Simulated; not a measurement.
# GaN (P6_3mc): P_Ga, q = −1, part 2 of 2

One charge state (−1) of a substitutional impurity in GaN (P6_3mc), run in a cell of 72 host atoms with 1 Ga taken out and 1 P put in.

Plane-wave PAW DFT, r2SCAN; relaxation and single points of a defect supercell at fixed charge in a uniform background.

So far: Starting point; Relaxing the atoms, r2SCAN.

**2. Relaxing the atoms, r2SCAN (continued)**

Level of this step: plane-wave PAW DFT, r2SCAN; relaxation of all atoms of a defect supercell at fixed charge in a uniform background; PAW set soft_1.

Step by step:

| step | energy less that of the first step (eV) | largest force component (eV/Å) |
| --- | --- | --- |
| 1 | 0.0000 | 1.6784 |
| 2 | -1.3201 | 1.2746 |
| 3 | -2.2842 | 1.1718 |
| 4 | -2.6191 | 0.7627 |
| 5 | -2.8580 | 0.5194 |
| 6 | -2.9786 | 0.5725 |
| 7 | -2.9795 | 0.6704 |
| 8 | -3.0372 | 0.2567 |
| 9 | -3.0496 | 0.0404 |
| 10 | -3.0504 | 0.0492 |
| 11 | -3.0559 | 0.1066 |
| 12 | -3.0671 | 0.2128 |
| 13 | -3.0918 | 0.4116 |
| 14 | -3.0913 | 0.7608 |
| 15 | -3.1804 | 0.1540 |
| 16 | -3.1918 | 0.1442 |
| 17 | -3.1938 | 0.1169 |
| 18 | -3.1944 | 0.0376 |
| 19 | -3.1947 | 0.0090 |

Relaxation step 14 was tried and not accepted.

The atoms that moved most (Å, from the sites as typed, ahead of the random displacement, the mean shift of all atoms taken out):

```csv
atom,dx,dy,dz,length
N40,-0.020,-0.015,0.788,0.788
P34,0.379,0.215,0.077,0.442
Ga38,-0.028,-0.014,-0.265,0.267
N11,-0.124,-0.066,-0.111,0.180
N15,-0.121,-0.064,0.065,0.152
N43,0.038,-0.071,-0.123,0.146
N35,-0.026,0.076,-0.122,0.146
Ga41,-0.006,-0.050,-0.131,0.141
```

The largest force component ends at 0.0090 eV/Å, within the tolerance of 0.02 eV/Å. The energy fell by 3.19 eV, counted from the randomly displaced start.

Neighbours of P34 at the end:

```csv
atom,distance (Å)
N35,1.796
N43,1.797
N11,2.552
N40,2.704
Ga66,2.800
Ga58,2.803
Ga37,3.075
Ga45,3.080
```

Among the bonds that opened: N40–P34 1.95 to 2.70 Å.

**3. Levels and charges at this geometry**

The relaxed structure is kept and the sampling changed to a 2×2×2 shifted mesh. This run also reports how far each state near the gap is spread, and the spin density at the nuclei.

The sampling is now a 2×2×2 shifted mesh.

The input, qm1_M1.point/input.yaml:

```yaml
crystal:
  checkpoint: "../qm1_M1.relax.run"
  host: checkpoint
total_charge: -1
basis:
  ecutwfc: 500
  xc_grid: 2
hamiltonian:
  xc: r2scan
  pseudopotentials: { kind: paw, paw: { folder: soft_1 } }
kpoints:
  mp_grid: { grid: [2, 2, 2], shift: [0.5, 0.5, 0.5] }
magnetization:
  spin_polarized: true
  initial_magnetization: 1
  spin_locking: { lock_magnetization: hard }
scf:
  occupations: { method: fermi_dirac, width: 0.01 }
  max_iter: 80
output:
  forces: true
  eigenvalues: true
  charged_corrections:
    epsilon: [5.83, 5.83, 6.02]
    static_epsilon: [10.1, 10.1, 11.19]
    defect_position: [0.444444, 0.555556, 0.499553]
  eigenstates: { localisation: true }
  populations: true
  efg: {}
checkpoint:
  read: "../qm1_M1.relax.run"
  write: "../qm1_M1.point.run"
  compress: false
  write_wavefunctions: false
  write_every: 100000
```

Launch:

```bash
> dft run input.yaml --threads 8 --pin off --max-ram 15073MiB --backend cpu --events-out ev --progress --plain --runs-dir out
```

Numbers of over 12 decimals in the logs are rounded to 6 here.

Output:

```text
[...]
crystal.checkpoint: the structure is that of <dir>, a `relax` run, at its step 19: its result, under r2scan at a charge of -1 e; 72 atoms read, 0 with a starting moment; crystal.structure_sha256 for this input is
[...]
Crystal: 72 atoms, lattice volume = 818.845 Å³
Basis set: ecut = 500 eV, 20899 PW (Γ), exchange–correlation on 144×144×160 points (8 copies of the dense FFT grid, shifted against one another)
Bands: 393, of which v1, the nominal top of the filled ones, is band 321 counted from 1 (320 counted from 0)
Symmetry: 1 space group operations
[...]
k-points: 4 of 8 (time reversal used)
[...]
Stability of the state it starts from, as read at its close in the collinear treatment: not read, because the mixer in use, unlike msr1, does not test its closes by its own steps (another_mixer); its run was given moments
Starting moments: Σ|m| = 1 μB on 72 of 72 sites; this step starts from the density that it was given
[...]
SCF iter  11: F=-147302.077244 eV  HF=-147302.077244 eV  |F-HF|=7.86e-10  |Δ(HF+E_count)|=   9.02e-9  Δρ=6.63e-7 (↑6.63e-7 ↓6.59e-7)  dr2=7.44e-9  dr2_τ=6.69e-11  dr2_m=2.70e-10  M=1.000 μB ∫|m|=1.173 μB  ethr=4.84e-12  ⟨swp⟩=3.1  Hψ=7039  notcnv=0
SCF 1 converged in 11 iterations: F = -147302.077244 eV  dr2 = 7.44e-9
[...]
this state was not tested for a lower state beside it, because the mixer in use, unlike msr1, does not test its closes by its own steps (another_mixer; see scf.mixing.algorithm and scf.lower_state_search)
SCF converged after 11 iterations
Magnetization: 1.0000 μB (321.0000 up, 320.0000 down)
Absolute magnetization: 1.1765 μB (∫|ρ↑−ρ↓|, with the PAW one-centre terms)
[...]
Per-site moments (μB) at R_I (Å): [(1.3357342155292917e-6, 0.795885), (5.585215877333442e-5, 0.776400), (0.00111773, 0.797144), [... 69 left out ...]
Free energy (F): -147302.077244 eV
[...]
Internal energy: -147302.077244 eV  (E = F + TS)
E sigma→0 (E₀):  -147302.077244 eV
Fermi energy:    12.246709 (↑ 12.257127, ↓ 11.725431) eV
[...]
--- Forces (eV/Å), atoms counted from 1 ---
  atom   1  Ga    -0.01949692     0.00348563     0.00692875
  atom   2  Ga    -0.04222875    -0.00867893    -0.03109773
  [... 7 atoms left out ...]
  atom  10  Ga     0.02314541    -0.02720038     0.00221944
  atom  11  N      0.02380608    -0.02427182     0.02947552
  [... 14 atoms left out ...]
  atom  26  Ga     0.00178458    -0.04587913     0.00289896
  [... 7 atoms left out ...]
  atom  34  P     -0.03725001     0.00684776    -0.16946735
  atom  35  N     -0.07319771     0.03138799     0.04238312
  [... 4 atoms left out ...]
  atom  40  N     -0.03950340     0.03734563     0.09677630
  [... 1 atom left out ...]
  atom  42  Ga    -0.00770447     0.00962049     0.01096160
  atom  43  N      0.13307224    -0.01673015     0.09460152
  [... 22 atoms left out ...]
  atom  66  Ga    -0.00261882     0.03300683    -0.02906745
  [... 6 atoms left out ...]
  max |Σ_I F_I| component: 2.05e-3 eV/Å
--- PAW observables at the nuclei: V_zz in 10²¹ V/m², potentials from the cell's mean, atoms counted from 1 ---
  [... 2 lines on atoms farther from the defect left out ...]
  atom   2  Ga V_zz =    -5.610562   η = 0.0976   by run symmetry: allowed
            electrostatic potential = -4135.353901 V   contact ρ = 191345.340177 e/Å³   contact ρ_s (e/Å³): all electrons -0.149480, valence -0.147440
  [... 14 lines on atoms farther from the defect left out ...]
  atom  10  Ga V_zz =    -5.468284   η = 0.1220   by run symmetry: allowed
[...]
atom  11  N  V_zz =    -2.370998   η = 0.2056   by run symmetry: allowed
[...]
atom  26  Ga V_zz =    +3.218024   η = 0.8977   by run symmetry: allowed
[...]
atom  34  P  V_zz =    +8.619685   η = 0.6705   by run symmetry: allowed
[...]
atom  35  N  V_zz =    +2.726794   η = 0.2150   by run symmetry: allowed
[...]
atom  40  N  V_zz =    -4.801014   η = 0.1073   by run symmetry: allowed
[...]
atom  42  Ga V_zz =    +3.266937   η = 0.9123   by run symmetry: allowed
[...]
atom  43  N  V_zz =    +2.739577   η = 0.2178   by run symmetry: allowed
[...]
atom  66  Ga V_zz =    +3.350478   η = 0.4304   by run symmetry: allowed
[...]
F Makov-Payne    = n/a  (the rows are of the electrons' constant alone; dft place-levels tells what screens the charge)
[...]
--- Band table (eV; the first three rows and the last of 8) ---
[...]
[... further k-points left out ...]
--- Löwdin populations: 72 sites ---
  site symbol       q [e]    m [muB]
     0     Ga     12.1581    -0.0000
     1     Ga     12.1683    -0.0036
  [... 7 atoms left out ...]
     9     Ga     12.1678    -0.0039
    10      N      5.8309     0.1799
  [... 14 atoms left out ...]
    25     Ga     12.1560     0.0045
  [... 7 atoms left out ...]
    33      P      4.3256     0.5605
    34      N      5.7681     0.0470
  [... 4 atoms left out ...]
    39      N      5.8609    -0.0042
  [... 1 atom left out ...]
    41     Ga     12.1556     0.0043
    42      N      5.7676     0.0473
  [... 22 atoms left out ...]
    65     Ga     12.1876     0.0202
  [... 6 atoms left out ...]
  spilling = 0.001966 (of n_electrons = 641.000000)
```

Wall time 3.9 min (8 threads of Arm Neoverse V2, shared host); peak memory 11 GiB; 31 min of CPU time.

In the SCF lines HF is the Harris–Foulkes energy and dr2 the Hartree energy of the density residual, in eV; the loop may stop once dr2 is under the threshold and the program's other checks hold. Hψ counts applications of the Hamiltonian.

Under r2SCAN at a 2×2×2 shifted mesh the largest force component on this structure is 0.17 eV/Å, so it isn't at rest in these settings.

From eigenstates.tsv, first k-point; energies on the run's zero. The participation number counts the atoms that a state is spread over, of 72; bands count from 0.

| spin | band | energy (eV) | occupation | participation | largest share on | share |
| --- | --- | --- | --- | --- | --- | --- |
| down | 314 | 8.882 | 1.00 | 39.3 | N47 | 0.06 |
| down | 315 | 8.956 | 1.00 | 36.5 | N11 | 0.07 |
| down | 316 | 9.109 | 1.00 | 36.8 | N39 | 0.07 |
| down | 317 | 9.171 | 1.00 | 34.3 | N15 | 0.08 |
| down | 318 | 9.335 | 1.00 | 10.8 | N11 | 0.25 |
| down | 319 | 10.753 | 1.00 | 5.9 | N40 | 0.34 |
| down | 320 | 12.958 | 0.00 | 6.8 | P34 | 0.35 |
| down | 321 | 13.366 | 0.00 | 53.5 | P34 | 0.07 |
| down | 322 | 13.878 | 0.00 | 49.7 | P34 | 0.07 |
| down | 323 | 14.114 | 0.00 | 32.2 | P34 | 0.11 |
| down | 324 | 14.248 | 0.00 | 61.2 | Ga26 | 0.03 |
| up | 315 | 8.929 | 1.00 | 36.7 | N11 | 0.06 |
| up | 316 | 9.055 | 1.00 | 30.8 | N11 | 0.08 |
| up | 317 | 9.152 | 1.00 | 33.8 | N15 | 0.08 |
| up | 318 | 9.203 | 1.00 | 26.8 | N11 | 0.10 |
| up | 319 | 10.542 | 1.00 | 5.7 | N40 | 0.37 |
| up | 320 | 11.793 | 1.00 | 4.7 | P34 | 0.41 |
| up | 321 | 13.304 | 0.00 | 64.8 | P34 | 0.03 |
| up | 322 | 13.841 | 0.00 | 45.3 | P34 | 0.08 |
| up | 323 | 13.978 | 0.00 | 21.5 | P34 | 0.16 |
| up | 324 | 14.234 | 0.00 | 62.5 | Ga26 | 0.03 |
| up | 325 | 14.312 | 0.00 | 52.9 | P34 | 0.07 |

Under r2SCAN at the first k-point of a 2×2×2 shifted mesh, the highest filled state is spin up, spread over 5 of 72 atoms, and the lowest empty one, 1.17 eV above it, is spin down, spread over 7 of 72 atoms.

Löwdin populations of the atoms near the centre, and their excess over far atoms of the same element, which can also hold differences between inequivalent host sites (the log counts sites from 0):

```csv
atom,distance from the centre (Å),electrons,excess
P34,0.44,4.326,-
N43,1.92,5.768,-0.063
N35,1.93,5.768,-0.063
N11,2.12,5.831,0.000
N40,2.74,5.861,0.030
Ga26,3.14,12.156,-0.002
Ga42,3.14,12.156,-0.003
Ga2,3.16,12.168,0.010
```

The largest moments in the atoms' spheres: P34 0.16, N11 0.14, N35 0.04, N43 0.04, N59 0.01, N72 0.01 μB.

Isotropic hyperfine couplings from the contact spin densities (Fermi contact term with core polarisation, no dipolar part), the largest:

```
atom  isotope  distance from the centre (Å)  contact spin density (e/Å³)  A (MHz)
 P34      31P                          0.44                         1.89    507.7
 N11      14N                          2.12                         1.31     62.7
Ga53     69Ga                          5.51                        0.235     37.5
Ga61     69Ga                          5.51                        0.226     36.1
Ga26     69Ga                          3.14                        0.221     35.2
Ga42     69Ga                          3.14                        0.205     32.6
Ga10     69Ga                          3.17                       -0.164    -26.2
 Ga2     69Ga                          3.16                       -0.149    -23.8
Ga33     69Ga                          3.26                        0.127     20.2
Ga41     69Ga                          3.26                        0.124     19.8
```

From the caveats of place-levels on the r2SCAN run of this state at a 2×2×2 shifted mesh, each cut to its opening words:

- charge −1 (1 μB): it parts from the run at its places by a charge that spreads by about 1.6 Å along one vector (1.4 Å or more is wide), by its potential at epsilon [5.83, 5.83, [...]
- charge −1 (1 μB): a band-filling correction moves a carrier to the host's band edge, which changes its energy by -0.114 eV
- charge −1 (1 μB): its alignment with the host at atomic sites is doubtful: the mean over the far sites moves by +0.0520 eV from their farther parts to their nearer, more than [...]
- charge −1 (1 μB): the far atoms show a dipole or second moment of the defect's charge, for which the correction takes or leaves out 0.058 eV: further moments aren't read, and [...]
- charge −1 (1 μB): flagged: stability check not made

**4. Outcome**

- charge: −1
- total moment: 1.00 μB, locked in the input
- energy gained in the first finished relaxation of this state as set up: 3.19 eV, from the randomly displaced start
- largest displacement from the ideal sites: 0.79 Å
- neighbours of P34: N 1.80, N 1.80, N 2.55, N 2.70, Ga 2.80, Ga 2.80 Å
- move of P34 off its site: 0.44 Å
- highest filled state at the first k-point: spin up, spread over 5 of 72 atoms
- lowest empty state at the first k-point: 1.17 eV above it, spin down, spread over 7 of 72 atoms

At charge −1 the cell relaxes by 3.19 eV from its start (a figure that depends in part on that start) in its first finished relaxation; after the last one (r2SCAN) atoms stand up to 0.79 Å from the ideal sites; at the first k-point the highest filled state is spread over 5 of 72 atoms and the lowest empty one lies 1.17 eV above it. place-levels (r2SCAN) holds charge −1 at 1 μB, and puts (0/−1) at 3.58 eV (with band filling) above the valence top, with a gap of 2.35 eV. The energy fell by 3.195 eV from the randomly displaced start; against the sites as typed, N40 ends farthest off, by 0.79 Å, once the mean shift is taken out. Against a neutral run at the same places, place-levels reads the difference in charge as wide (1.56 Å where it is widest against the cell, wide from 1.43 Å); the carrier so read can be that of either run. Under r2SCAN at a 2×2×2 shifted mesh, the place-levels run that reads this state adds a band-filling term of -0.11 eV, which it does where it finds carriers beyond a band edge of the host. Limits: r2SCAN makes the gap too small and tends to spread out bound carriers; force components of up to 0.17 eV/Å remain in a run at the final settings.

[Logs are printed without paths, hosts, clocks, repeated set-up lines and the standing remarks that a program may print on its own settings, such as how far it seeks lower states.]

[Hosts, paths, dates, database ids (printed as entryN), source tags and the programs' standing remarks are cut or masked in the printed files.]

[A defect's name tells the site on which it was built; relaxed atoms can leave that site.]

[For some hosts the program warned that the k-mesh of the response run may be too coarse for force constants and the static dielectric constant; such warnings are not shown here.]
